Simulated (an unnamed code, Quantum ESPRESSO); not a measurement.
**Quantum ESPRESSO and the unnamed code on the carriers of BAs**

Wanted: the same band-edge quantities of BAs from two programs at one cell.

Calculated with Quantum ESPRESSO 7.5 and the unnamed code; DFT LDA, scalar-relativistic, plane waves, GBRV ultrasoft pseudopotentials, in the first sound run; inputs show where later runs differ.

## 1. Set-up

Symmetry: P6_3mc, No. 186, hexagonal system. Conventional cell: a = 3.341 Å, b = 3.341 Å, c = 5.531 Å, α = 90.00°, β = 90.00°, γ = 120.00°. Nearest to B lie 4 As at 2.05 to 2.07 Å. Nearest to As lie 4 B at 2.05 to 2.07 Å. Farther neighbours are not listed.

## 2. Ground state, Quantum ESPRESSO

The self-consistent density of the unstrained cell, on which its band runs build.

File scf.in:

```
&CONTROL
  calculation = 'scf'
  prefix      = 'x'
  outdir      = './tmp'
  pseudo_dir  = './pseudo'
  tprnfor     = .true.
  tstress     = .true.
/
&SYSTEM
  ibrav       = 0
  nat         = 4
  ntyp        = 2
  ecutwfc     = 40.0
  ecutrho     = 240.0
  occupations = 'fixed'
  nbnd        = 10
/
&ELECTRONS
  conv_thr         = 1.0d-12
  mixing_beta      = 0.7
  electron_maxstep = 100
/
ATOMIC_SPECIES
 B      10.8100  B.upf
 As     74.9216  As.upf
CELL_PARAMETERS angstrom
     3.340624237    0.000000000    0.000000000
    -1.670312119    2.893065454    0.000000000
     0.000000000    0.000000000    5.531452356
ATOMIC_POSITIONS crystal
 B      0.333333333   0.666666667   0.374548371
 B      0.666666667   0.333333333   0.874548371
 As     0.333333333   0.666666667   0.000450629
 As     0.666666667   0.333333333   0.500450629
K_POINTS automatic
 9 9 4 0 0 0
```

Launch:

```sh
> OMP_NUM_THREADS=1 mpirun -n 4 pw.x -nk 4 -in scf.in > scf.out
```

Output:

```text
Program PWSCF v.7.5

     This program is part of the open-source Quantum ESPRESSO suite
     for quantum simulation of materials; please cite
         "P. Giannozzi et al., J. Phys.:Condens. Matter 21 395502 (2009);
         "P. Giannozzi et al., J. Phys.:Condens. Matter 29 465901 (2017);
         "P. Giannozzi et al., J. Chem. Phys. 152 154105 (2020);
     in publications or presentations arising from this work. More details at

     Message from routine setup:
     using ibrav=0 with symmetry is DISCOURAGED, use correct ibrav instead

     G-vector sticks info
     --------------------
     sticks:   dense  smooth     PW     G-vecs:    dense   smooth      PW
     Sum         661     439    139                22647    12325    2105

     Using Slab Decomposition

     bravais-lattice index     =            0
     lattice parameter (alat)  =       6.3129  a.u.
     unit-cell volume          =     360.7627 (a.u.)^3
     number of atoms/cell      =            4
     number of atomic types    =            2
     number of electrons       =        16.00
     number of Kohn-Sham states=           10
     kinetic-energy cutoff     =      40.0000  Ry
     charge density cutoff     =     240.0000  Ry
     scf convergence threshold =      1.0E-12
     mixing beta               =       0.7000
     number of iterations used =            8  plain     mixing
     Exchange-correlation= SLA  PZ   NOGX NOGC
                           (   1   1   0   0   0   0   0)

     celldm(1)=   6.312865  celldm(2)=   0.000000  celldm(3)=   0.000000
     celldm(4)=   0.000000  celldm(5)=   0.000000  celldm(6)=   0.000000

     crystal axes: (cart. coord. in units of alat)
               a(1) = (   1.000000   0.000000   0.000000 )
               a(2) = (  -0.500000   0.866025   0.000000 )
               a(3) = (   0.000000   0.000000   1.655814 )

     reciprocal axes: (cart. coord. in units 2 pi/alat)
               b(1) = (  1.000000  0.577350 -0.000000 )
               b(2) = (  0.000000  1.154701  0.000000 )
               b(3) = (  0.000000 -0.000000  0.603933 )

     PseudoPot. # 1 for B  read from file:
     ./pseudo/B.upf
     Pseudo is Ultrasoft + core correction, Zval =  3.0
     Using radial grid of  781 points,  4 beta functions with:
                l(1) =   0
                l(2) =   0
                l(3) =   1
                l(4) =   1
     Q(r) pseudized with  8 coefficients,  rinner =    1.100   1.100   1.100

     PseudoPot. # 2 for As read from file:
     ./pseudo/As.upf
     Pseudo is Ultrasoft + core correction, Zval =  5.0
     Using radial grid of  875 points,  6 beta functions with:
                l(1) =   0
                l(2) =   0
                l(3) =   1
                l(4) =   1
                l(5) =   2
                l(6) =   2
     Q(r) pseudized with  8 coefficients,  rinner =    1.300   1.300   1.300
                                                       1.300   1.300

     atomic species   valence    mass     pseudopotential
     B                 3.00    10.81000     B ( 1.00)
     As                5.00    74.92160     As( 1.00)

     12 Sym. Ops. (no inversion) found ( 6 have fractional translation)

   Cartesian axes

     site n.     atom                  positions (alat units)
         1        B      tau(   1) = (  -0.0000000   0.5773503   0.6201824  )
         2        B      tau(   2) = (   0.5000000   0.2886751   1.4480894  )
         3        As     tau(   3) = (  -0.0000000   0.5773503   0.0007462  )
         4        As     tau(   4) = (   0.5000000   0.2886751   0.8286532  )

     number of k points=    36
                       cart. coord. in units 2pi/alat
        k(    1) = (   0.0000000   0.0000000   0.0000000), wk =   0.0061728
        k(    2) = (   0.0000000   0.0000000   0.1509831), wk =   0.0123457
        k(    3) = (   0.0000000   0.0000000  -0.3019663), wk =   0.0061728
        k(    4) = (   0.0000000   0.1283001   0.0000000), wk =   0.0370370
        k(    5) = (   0.0000000   0.1283001   0.1509831), wk =   0.0740741
        k(    6) = (   0.0000000   0.1283001  -0.3019663), wk =   0.0370370
        k(    7) = (   0.0000000   0.2566001   0.0000000), wk =   0.0370370
        k(    8) = (   0.0000000   0.2566001   0.1509831), wk =   0.0740741
        k(    9) = (   0.0000000   0.2566001  -0.3019663), wk =   0.0370370
        k(   10) = (   0.0000000   0.3849002   0.0000000), wk =   0.0370370
        k(   11) = (   0.0000000   0.3849002   0.1509831), wk =   0.0740741
        k(   12) = (   0.0000000   0.3849002  -0.3019663), wk =   0.0370370
        k(   13) = (   0.0000000   0.5132002   0.0000000), wk =   0.0370370
        k(   14) = (   0.0000000   0.5132002   0.1509831), wk =   0.0740741
        k(   15) = (   0.0000000   0.5132002  -0.3019663), wk =   0.0370370
        k(   16) = (   0.1111111   0.1924501   0.0000000), wk =   0.0370370
[...]
k(   29) = (   0.2222222   0.3849002   0.1509831), wk =   0.0740741
        k(   30) = (   0.2222222   0.3849002  -0.3019663), wk =   0.0370370
        k(   31) = (   0.2222222   0.5132002   0.0000000), wk =   0.0740741
        k(   32) = (   0.2222222   0.5132002   0.1509831), wk =   0.1481481
        k(   33) = (   0.2222222   0.5132002  -0.3019663), wk =   0.0740741
        k(   34) = (   0.3333333   0.5773503   0.0000000), wk =   0.0123457
        k(   35) = (   0.3333333   0.5773503   0.1509831), wk =   0.0246914
        k(   36) = (   0.3333333   0.5773503  -0.3019663), wk =   0.0123457

     Dense  grid:    22647 G-vectors     FFT dimensions: (  32,  32,  54)

     Smooth grid:    12325 G-vectors     FFT dimensions: (  25,  25,  48)

     Initial potential from superposition of free atoms

     starting charge      15.9991, renormalised to      16.0000
     Starting wfcs are   16 randomized atomic wfcs

     per-process dynamical memory:    22.6 Mb

     Self-consistent Calculation

     iteration #  1     ecut=    40.00 Ry     beta= 0.70
     Davidson diagonalization with overlap
     ethr =  1.00E-02,  avg # of iterations =  2.3

     total energy              =     -92.29719253 Ry
     estimated scf accuracy    <       0.29829341 Ry

     iteration #  2     ecut=    40.00 Ry     beta= 0.70
     Davidson diagonalization with overlap
     ethr =  1.86E-03,  avg # of iterations =  2.4

     total energy              =     -92.37285592 Ry
     estimated scf accuracy    <       0.06082200 Ry

     iteration #  3     ecut=    40.00 Ry     beta= 0.70
     Davidson diagonalization with overlap
     ethr =  3.80E-04,  avg # of iterations =  2.3

     total energy              =     -92.38046583 Ry
[...]
iteration # 12     ecut=    40.00 Ry     beta= 0.70
     Davidson diagonalization with overlap
     ethr =  2.54E-10,  avg # of iterations =  1.0

     total energy              =     -92.38224131 Ry
     estimated scf accuracy    <       0.00000003 Ry

     iteration # 13     ecut=    40.00 Ry     beta= 0.70
     Davidson diagonalization with overlap
     ethr =  2.01E-10,  avg # of iterations =  1.2

     total energy              =     -92.38224130 Ry
     estimated scf accuracy    <       0.00000001 Ry

     iteration # 14     ecut=    40.00 Ry     beta= 0.70
     Davidson diagonalization with overlap
     ethr =  8.91E-11,  avg # of iterations =  2.6

     total energy              =     -92.38224130 Ry
     estimated scf accuracy    <          1.2E-09 Ry

     iteration # 15     ecut=    40.00 Ry     beta= 0.70
     Davidson diagonalization with overlap
     ethr =  7.25E-12,  avg # of iterations =  4.0

     total energy              =     -92.38224131 Ry
     estimated scf accuracy    <          1.7E-10 Ry

     iteration # 16     ecut=    40.00 Ry     beta= 0.70
     Davidson diagonalization with overlap
     ethr =  1.05E-12,  avg # of iterations =  4.1

     total energy              =     -92.38224131 Ry
     estimated scf accuracy    <          4.0E-10 Ry

     iteration # 17     ecut=    40.00 Ry     beta= 0.70
     Davidson diagonalization with overlap
     ethr =  1.05E-12,  avg # of iterations =  3.1

     total energy              =     -92.38224131 Ry
     estimated scf accuracy    <          7.9E-11 Ry

     iteration # 18     ecut=    40.00 Ry     beta= 0.70
     Davidson diagonalization with overlap
     ethr =  4.96E-13,  avg # of iterations =  2.1

     End of self-consistent calculation

          k = 0.0000 0.0000 0.0000 (  1521 PWs)   bands (ev):

    -6.9553  -4.1094  -0.2811   6.7501   6.7501   8.4792   8.8747   8.8747
    11.1497  11.5978

          k = 0.0000 0.0000 0.1510 (  1551 PWs)   bands (ev):

    -6.7004  -4.8606   0.9799   6.5333   6.9689   6.9689   8.3986   8.3986
    11.3270  12.0769

          k = 0.0000 0.0000-0.3020 (  1522 PWs)   bands (ev):

    -5.9588  -5.9588   3.5611   3.5611   7.5803   7.5803   7.5803   7.5803
    11.8184  11.8184

          k = 0.0000 0.1283 0.0000 (  1553 PWs)   bands (ev):

    -6.7711  -3.9452  -0.1235   5.5029   6.3479   7.7484   8.1638   8.5086
    11.1482  12.1353

          k = 0.0000 0.1283 0.1510 (  1546 PWs)   bands (ev):

    -6.5173  -4.6884   1.1141   5.7382   6.3492   6.5723   7.4511   8.0344
    11.3288  12.3668

          k = 0.0000 0.1283-0.3020 (  1536 PWs)   bands (ev):

    -5.7793  -5.7793   3.6204   3.6204   6.4338   6.4338   7.1994   7.1994
    12.0463  12.0463

          k = 0.0000 0.2566 0.0000 (  1547 PWs)   bands (ev):

    -6.2281  -3.4817   0.2980   3.4182   5.5848   5.6306   7.2863   7.7888
    10.6686  12.6685

          k = 0.0000 0.2566 0.1510 (  1550 PWs)   bands (ev):

    -5.9783  -4.1926   1.3943   3.7525   4.8002   5.8159   6.8358   7.3153
    10.5833  12.3643

          k = 0.0000 0.2566-0.3020 (  1536 PWs)   bands (ev):

    -5.2541  -5.2541   3.2893   3.2893   4.9818   4.9818   6.4617   6.4617
    11.3903  11.3903

          k = 0.0000 0.3849 0.0000 (  1555 PWs)   bands (ev):

    -5.3695  -2.8811   0.5256   2.0533   3.5324   4.9386   6.0796   7.1656
    10.2405  12.9091

          k = 0.0000 0.3849 0.1510 (  1547 PWs)   bands (ev):

    -5.1306  -3.4793   0.8680   2.6961   3.0774   5.1733   6.3896   6.6916
    10.2068  11.7563

          k = 0.0000 0.3849-0.3020 (  1538 PWs)   bands (ev):

    -4.4460  -4.4460   1.6541   1.6541   5.0674   5.0674   5.8287   5.8287
    10.8136  10.8136

          k = 0.0000 0.5132 0.0000 (  1553 PWs)   bands (ev):

    -4.3900  -2.7451   0.1803   1.8621   2.4358   4.5879   4.9718   6.8242
     9.9573  12.6197

          k = 0.0000 0.5132 0.1510 (  1537 PWs)   bands (ev):

    -4.1813  -2.9898  -0.0842   1.1588   3.5722   4.8241   5.7135   6.3498
    10.1622  11.1210

          k = 0.0000 0.5132-0.3020 (  1536 PWs)   bands (ev):

    -3.6199  -3.6199   0.2228   0.2228   5.4336   5.4336   5.4834   5.4834
    10.6039  10.6039

          k = 0.1111 0.1925 0.0000 (  1553 PWs)   bands (ev):

    -6.4071  -3.6300   0.1699   4.1325   5.4182   6.3822   7.6433   7.7384
[...]
k = 0.1111 0.1925 0.1510 (  1553 PWs)   bands (ev):

[...]
k = 0.1111 0.1925-0.3020 (  1546 PWs)   bands (ev):

[...]
k = 0.1111 0.3208 0.0000 (  1545 PWs)   bands (ev):

[...]
k = 0.1111 0.3208 0.1510 (  1544 PWs)   bands (ev):

[...]
k = 0.1111 0.3208-0.3020 (  1544 PWs)   bands (ev):

[...]
k = 0.1111 0.4491 0.0000 (  1535 PWs)   bands (ev):

[...]
k = 0.1111 0.4491 0.1510 (  1537 PWs)   bands (ev):

[...]
k = 0.1111 0.4491-0.3020 (  1542 PWs)   bands (ev):

[...]
k = 0.1111 0.5774 0.0000 (  1534 PWs)   bands (ev):

[...]
k = 0.1111 0.5774 0.1510 (  1535 PWs)   bands (ev):

[...]
k = 0.1111 0.5774-0.3020 (  1526 PWs)   bands (ev):

[...]
k = 0.2222 0.3849 0.0000 (  1538 PWs)   bands (ev):

[...]
k = 0.2222 0.3849 0.1510 (  1546 PWs)   bands (ev):

    -4.6455  -3.1224   0.7498   2.3594   3.3568   3.4973   4.9754   6.3051
    11.8491  12.1419

          k = 0.2222 0.3849-0.3020 (  1540 PWs)   bands (ev):

    -3.9979  -3.9979   1.3771   1.3771   3.9886   3.9886   5.4835   5.4835
    12.0169  12.0169

          k = 0.2222 0.5132 0.0000 (  1534 PWs)   bands (ev):

    -3.9189  -2.6744   0.6509   1.8684   2.3392   3.1866   4.7574   4.8437
    10.5534  13.4979

          k = 0.2222 0.5132 0.1510 (  1532 PWs)   bands (ev):

    -3.7323  -2.8104   0.2877   1.2420   2.5429   4.1593   4.3326   5.6320
    11.4786  12.5599

          k = 0.2222 0.5132-0.3020 (  1528 PWs)   bands (ev):

    -3.2583  -3.2583   0.4081   0.4081   3.2566   3.2566   5.8489   5.8489
    11.5954  11.5954

          k = 0.3333 0.5774 0.0000 (  1524 PWs)   bands (ev):

    -3.1334  -3.1334   1.3657   1.3657   1.6124   3.9518   3.9518   4.1931
    10.0481  15.1034

          k = 0.3333 0.5774 0.1510 (  1518 PWs)   bands (ev):

    -3.0461  -3.0461   0.7422   0.7422   1.8695   3.6031   4.9764   4.9764
    11.1737  13.1630

          k = 0.3333 0.5774-0.3020 (  1524 PWs)   bands (ev):

    -2.9474  -2.9474   0.2836   0.2836   2.5994   2.5994   5.9977   5.9977
    11.6369  11.6369

     highest occupied, lowest unoccupied level (ev):     8.8747    9.9573

!    total energy              =     -92.38224131 Ry
     estimated scf accuracy    <          5.2E-14 Ry

     The total energy is the sum of the following terms:
     one-electron contribution =      13.52250019 Ry
     hartree contribution      =       2.50502055 Ry
     xc contribution           =     -68.33300376 Ry
     ewald contribution        =     -40.07675828 Ry

     convergence has been achieved in  18 iterations

     Forces acting on atoms (cartesian axes, Ry/au):

     atom    1 type  1   force =     0.00000000   -0.00000000    0.00000048
     atom    2 type  1   force =     0.00000000    0.00000000    0.00000048
     atom    3 type  2   force =     0.00000000    0.00000000   -0.00000048
     atom    4 type  2   force =     0.00000000    0.00000000   -0.00000048

     Total force =     0.000001     Total SCF correction =     0.000000

     Computing stress (Cartesian axis) and pressure

          total   stress  (Ry/bohr**3)                   (kbar)     P=       -0.14
  -0.00000099  -0.00000000   0.00000000           -0.15       -0.00        0.00
  -0.00000000  -0.00000099   0.00000000           -0.00       -0.15        0.00
   0.00000000   0.00000000  -0.00000084            0.00        0.00       -0.12

     Writing all to output data dir ./tmp/x.save/ :
     XML data file, charge density, pseudopotentials, collected wavefunctions

   JOB DONE.
```

The job ended after 5.1 s (4 MPI ranks of Arm Neoverse V2, shared host; peak memory 0.08 GiB).

This step gave:

```
free energy                  : -1256.9244 eV
energy per atom              : -314.2311 eV
volume per atom              : 13.36 Å³
pressure                     : -0.01400 GPa
gap on the ground-state mesh : 1.083 eV
```

At this level the gap is 1.08 eV on the k-mesh of the self-consistent run, which can miss the band edges.

(Continued in part 2 of 4.)

[Launcher and loader lines and one remark on files are left out of these logs.]

[Logs are printed without paths, hosts, clocks, repeated set-up lines and the standing remarks that a program may print on its own settings, such as how far it seeks lower states.]

[Hosts, paths, dates, database ids (printed as entryN), source tags and the programs' standing remarks are cut or masked in the printed files.]
